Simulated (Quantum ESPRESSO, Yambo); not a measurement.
# Quasiparticle gap of CsI (Pm-3m) in Yambo, part 2 of 3

How does a plane-wave GW calculation on CsI (Pm-3m) run from the first input to the gap?

Quantum ESPRESSO 7.5 and Yambo 5.3.0; PBE and many-body steps on it, plane waves. Known limits of the many-body steps: not at the basis limit.

So far. Step 2 (Ground state): The gap is direct, at Γ. Step 3 (Bands along the symmetry lines): The gap is 3.639 eV, as in the run before at this level.

### 4. Empty states on the mesh, 4×4×4 mesh, 350 bands

Level of this step: DFT, PBE with spin-orbit coupling, plane waves, norm-conserving pseudopotentials (Quantum ESPRESSO).

The sums over transitions need many empty states on a uniform mesh; this step solves for them.

File pw.in:

```
&control
  calculation = 'nscf'
  prefix = 'x'
  outdir = 'o'
  pseudo_dir = 'pseudo'
/
&system
  ibrav = 0
  nat = 2
  ntyp = 2
  ecutwfc = 76.0
  nbnd = 350
  force_symmorphic = .true.
  noncolin = .true.
  lspinorb = .true.
/
&electrons
  conv_thr = 1e-9
  electron_maxstep = 80
  diago_full_acc = .true.
  diago_thr_init = 5e-6
/
ATOMIC_SPECIES
  Cs 132.91 Cs.upf
  I 126.9 I.upf
CELL_PARAMETERS angstrom
  4.5667000000 0.0000000000 0.0000000000
  0.0000000000 4.5667000000 0.0000000000
  0.0000000000 0.0000000000 4.5667000000
ATOMIC_POSITIONS crystal
  Cs 0.0000000000 0.0000000000 0.0000000000
  I 0.5000000000 0.5000000000 0.5000000000
K_POINTS automatic
  4 4 4 0 0 0
```

Run with:

```console
$ OMP_NUM_THREADS=1 mpirun -n 8 pw.x -nk 4 -in pw.in > pw.out
```

Output:

```text
[banner, memory and clock lines left out]
Program PWSCF v.7.5 starts

     Atomic positions and unit cell read from directory:
     o/x.save/

     Message from routine setup:
     using ibrav=0 with symmetry is DISCOURAGED, use correct ibrav instead

     bravais-lattice index     =            0
     lattice parameter (alat)  =       8.6298  a.u.
     unit-cell volume          =     642.6937 (a.u.)^3
     number of atoms/cell      =            2
     number of atomic types    =            2
     number of electrons       =        26.00
     number of Kohn-Sham states=          350
     kinetic-energy cutoff     =      76.0000  Ry
     charge density cutoff     =     304.0000  Ry
     Exchange-correlation= PBE
                           (   1   4   3   4   0   0   0)
     Non magnetic calculation with spin-orbit

     celldm(1)=   8.629812  celldm(2)=   0.000000  celldm(3)=   0.000000
     celldm(4)=   0.000000  celldm(5)=   0.000000  celldm(6)=   0.000000

     crystal axes: (cart. coord. in units of alat)
               a(1) = (   1.000000   0.000000   0.000000 )
               a(2) = (   0.000000   1.000000   0.000000 )
               a(3) = (   0.000000   0.000000   1.000000 )

     reciprocal axes: (cart. coord. in units 2 pi/alat)
               b(1) = (  1.000000  0.000000  0.000000 )
               b(2) = (  0.000000  1.000000  0.000000 )
               b(3) = (  0.000000  0.000000  1.000000 )
     Pseudo is Norm-conserving + core correction, Zval =  9.0
     Generated using ONCVPSP code by D. R. Hamann
     Using radial grid of 2414 points, 14 beta functions with:
     Pseudo is Norm-conserving + core correction, Zval = 17.0
     Generated using ONCVPSP code by D. R. Hamann
     Using radial grid of 1210 points, 10 beta functions with:
     Cs                9.00   132.91000     Cs( 1.00)
     I                17.00   126.90000     I ( 1.00)

     48 Sym. Ops., with inversion, found

   Cartesian axes

     site n.     atom                  positions (alat units)
         1        Cs     tau(   1) = (   0.0000000   0.0000000   0.0000000  )
         2        I      tau(   2) = (   0.5000000   0.5000000   0.5000000  )

     number of k points=    10
                       cart. coord. in units 2pi/alat
        k(    1) = (   0.0000000   0.0000000   0.0000000), wk =   0.0156250
        k(    2) = (   0.0000000   0.0000000   0.2500000), wk =   0.0937500
        k(    3) = (   0.0000000   0.0000000  -0.5000000), wk =   0.0468750
[...]
k(    9) = (   0.2500000  -0.5000000  -0.5000000), wk =   0.0937500
        k(   10) = (  -0.5000000  -0.5000000  -0.5000000), wk =   0.0156250

     Dense  grid:    57555 G-vectors     FFT dimensions: (  48,  48,  48)

     The potential is recalculated from file :
     o/x.save/charge-density

     Starting wfcs are   28 randomized atomic wfcs +  322 random wfcs

     Band Structure Calculation

     End of band structure calculation

          k = 0.0000 0.0000 0.0000 (  7123 PWs)   bands (ev):

   -39.7456 -39.7456 -39.7456 -39.7456 -38.0337 -38.0337 -38.0329 -38.0329
   -38.0329 -38.0329 -16.2023 -16.2023  -6.4935  -6.4935  -4.0636  -4.0636
    -2.4258  -2.4258  -2.4258  -2.4258   3.3320   3.3320   4.3906   4.3906
[...]
[... 32 further rows ...]
[...]
77.5767  77.5768  77.5768  77.5768  78.5104  78.5104

          k = 0.0000 0.0000 0.2500 (  7156 PWs)   bands (ev):

[...]
[... 32 further rows ...]
[...]
79.6186  79.6186  79.6488  79.6488  79.8022  79.8022

          k = 0.0000 0.0000-0.5000 (  7224 PWs)   bands (ev):

[...]
22.6633  22.6633  24.8106  24.8106  25.3028  25.3028  25.4526  25.4526
     [... 32 further rows ...]
    78.7222  78.7222  78.8043  78.8043  79.0243  79.0243  79.0949  79.0949
    79.7568  79.7569  79.9544  79.9544  80.1106  80.1109

          k = 0.0000 0.2500 0.2500 (  7179 PWs)   bands (ev):

     [... further k-points ...]

     highest occupied, lowest unoccupied level (ev):     4.3906    8.0301

     XML data file, pseudopotentials, collected wavefunctions
```

It took 2.5 min on 8 MPI ranks of Intel Xeon 6975P-C (Granite Rapids), shared host; peak memory 2.3 GiB.

Numbers from this step:

```yaml
gap: 3.640 eV
k_of_the_valence_top: 0, 0, 0
k_of_the_conduction_bottom: 0, 0, 0
least_direct_gap: 3.640 eV
k_points_computed: 10
lowest_point_of_the_top_converged_band_above_the_valence_top: 74.1198 eV
```

On this mesh the gap is 3.640 eV.

### 5. Conversion and set-up

This step: Yambo 5.3.0; conversion and set-up on PBE with spin-orbit coupling, plane waves, norm-conserving pseudopotentials.

The states are converted to the many-body program's format and the q mesh is built.

Run with:

```console
$ (cd o/x.save; p2y > p2y.log; mv SAVE ../..); yambo > setup.log
```

Output:

```text
 Yambo, version 5.3.0

 [02] CORE Variables Setup
 =========================

  [02.01] Unit cells
  ==================

  Cell kind             :  CUB
  Atoms in the cell     :  Cs  I
  number of Cs atoms    :  1
  number of I  atoms    :  1

  List of atomic masses
  Mass of Cs    :  132.9100
  Mass of I     :  126.9000

  List of atomic coordinates    : [cc]
  Cs1       :  0.000000  0.000000  0.000000  order 1
  I1       :  4.314906  4.314906  4.314906  order 2

  Alat factors          :  8.629812  8.629812  8.629812 [a.u.]
  Direct lattice volume :  642.6937 [a.u.]
  Direct lattice vectors:  A[ 1 ]  A[ 2 ]  A[ 3 ]
   A[ 1 ]:  1.000000  0.000000  0.000000  [iru]
   8.629812  0.000000  0.000000  [cc]
   A[ 2 ]:  0.000000  1.000000  0.000000  [iru]
   0.000000  8.629812  0.000000  [cc]
   A[ 3 ]:  0.000000  0.000000  1.000000  [iru]
   0.000000  0.000000  8.629812  [cc]

  Recip. lattice volume :  0.385954 [a.u.]
  Recip. lattice vectors:  B[ 1 ]  B[ 2 ]  B[ 3 ]
   B[ 1 ]:  1.000000  0.000000  0.000000  [iku]
   0.728079  0.000000  0.000000  [cc]
   B[ 2 ]:  0.000000  1.000000  0.000000  [iku]
   0.000000  0.728079  0.000000  [cc]
   B[ 3 ]:  0.000000  0.000000  1.000000  [iku]
   0.000000  0.000000  0.728079  [cc]

  [02.02] Symmetries
  ==================

  Inversion symmetry    : yes
  Spatial inversion     : yes
  Inversion index       :  25
  K-space Time-reversal : no
  Magnetic symmetries   : no
  Group table correct   : yes
  Symmetries units      :  [cc]

   [S  1]:  1.000000  0.000000  0.000000  0.000000  1.000000  0.000000  0.000000  0.000000  1.000000
   [S  2]: -1.000000  0.000000  0.000000  0.000000 -1.000000  0.000000  0.000000  0.000000  1.000000
   [S  3]: -1.000000  0.000000  0.000000  0.000000  1.000000  0.000000  0.000000  0.000000 -1.000000
[...]
[... 36 further rows ...]
   [S 47]:  0.000000  1.000000  0.000000  0.000000  0.000000 -1.000000  1.000000  0.000000  0.000000
   [S 48]:  0.000000 -1.000000  0.000000  0.000000  0.000000  1.000000  1.000000  0.000000  0.000000

  [02.03] Reciprocal space
  ========================

  nG shells         :   480
  nG charge         :   57555
  nG WFs            :   8816
  nC WFs            :   7224
  G-vecs. in first 48 shells:  [ Number ]
     1    7   19   27   33   57   81   93  123
    147   171   179   203   251   257   305   341   365
    389   437   461   485   515   587   619   691   739
[...]
1575  1647  1743
  ...
  Shell energy in first 48 shells:  [ mHa ]
[...]
8481.59      8746.63      9011.68      9276.73      9541.78      9806.83      10071.9      10602.0      10867.0
    11132.1      11397.1      11662.2      11927.2      12192.3      12722.4      12987.4      13252.5      13517.5
    13782.6      14047.6      14312.7
  ...

  [02.04] K-grid lattice
  ======================

  Compatible Grid is   : 3D
[...]
K/Q-points units:
  rlu = crystal or reduced units; cc = cartesian coordinates; iku = interal k-units

  K [ 1]         [rlu]:  0.000000  0.000000  0.000000
         WF components:   7123
  K [ 2]         [rlu]:  0.000000  0.000000  0.250000
         WF components:   7156
  K [ 3]         [rlu]:  0.000000  0.000000 -0.500000
         WF components:   7224
[...]
K [ 8]         [rlu]:  0.250000  0.250000 -0.500000
[...]
K [ 9]         [rlu]:  0.250000 -0.500000 -0.500000
         WF components:   7180
  K [10]         [rlu]: -0.500000 -0.500000 -0.500000
         WF components:   7208

  [02.05] Energies & Occupations
  ==============================

  [X] === General ===
  [X] Electronic Temperature                        :  0.000000  0.000000 [eV K]
  [X] Bosonic    Temperature                        :  0.000000  0.000000 [eV K]
  [X] Finite Temperature mode                       : no
  [X] El. density                                   :  0.27300E+24 [cm-3]
  [X] Fermi Level                                   :  4.390599 [eV]

  [X] === Gaps and Widths ===
  [X] Conduction Band Min                           :  3.639511 [eV]
  [X] Valence Band Max                              :  0.000000 [eV]
  [X] Filled Bands                                  :  26
  [X] Empty Bands                                   :    27   350
  [X] Direct Gap                                    :  3.639511 [eV]
  [X] Direct Gap localized at k                     :  1
  [X] Indirect Gap                                  :  3.639511 [eV]
  [X] Indirect Gap between kpts                     :  1  1
  [X] Last valence band width                       :  1.314723 [eV]
  [X] 1st conduction band width                     :  2.991021 [eV]

  E @ K [ 1]:  [eV]
  -44.13616 -44.13616 -44.13616 -44.13616 -42.42432 -42.42432 -42.42345 -42.42345
  -42.42345 -42.42345 -20.59291 -20.59291 -10.88415 -10.88415  -8.45420  -8.45420
   -6.8164      -6.8164      -6.8164      -6.8164      -1.0586      -1.0586     -0.13769E-11 -0.10612E-11
[...]
occ @ K [ 1]
[...]
E @ K [ 2]:  [eV]
[...]
occ @ K [ 2]
[...]
E @ K [ 3]:  [eV]
[...]
occ @ K [ 3]
[...]
E @ K [ 8]:  [eV]
[...]
occ @ K [ 8]
[...]
E @ K [ 9]:  [eV]
[...]
occ @ K [ 9]
[...]
E @ K [10]:  [eV]
[...]
occ @ K [10]
[...]
0.000000  0.000000  0.000000  0.000000  0.000000  0.000000  0.000000  0.000000
   0.000000  0.000000  0.000000  0.000000  0.000000  0.000000  0.000000  0.000000

 [03] Transferred momenta grid and indexing
 ==========================================

 IBZ Q-points                                      :  10
 BZ  Q-points                                      :   64

 K/Q-points units:
 rlu = crystal or reduced units; cc = cartesian coordinates; iku = interal k-units

 Q [ 1]         [rlu]:  0.000000  0.000000  0.000000
 Q [ 2]         [rlu]:  0.000000  0.000000  0.250000
 Q [ 3]         [rlu]:  0.000000  0.000000 -0.500000
[...]
Q [ 8]         [rlu]:  0.250000  0.250000 -0.500000
 Q [ 9]         [rlu]:  0.250000 -0.500000 -0.500000
 Q [10]         [rlu]: -0.500000 -0.500000 -0.500000

  [03.01] X indexes
  =================

   [03.01.01] Sigma indexes
   ========================

 [06] Game Over & Game summary
```

(Continued in part 3 of 3.)

[Paths, hosts, dates, memory and timing lines, banners, echoed tables and standing remarks are left out of the program output.]

[Logs are printed without paths, hosts, clocks, repeated set-up lines and the standing remarks that a program may print on its own settings, such as how far it seeks lower states.]

[Runs of the session that timed out or met a known fault of the program may be left out.]

[Hosts, paths, dates, database ids (printed as entryN), source tags and the programs' standing remarks are cut or masked in the printed files.]
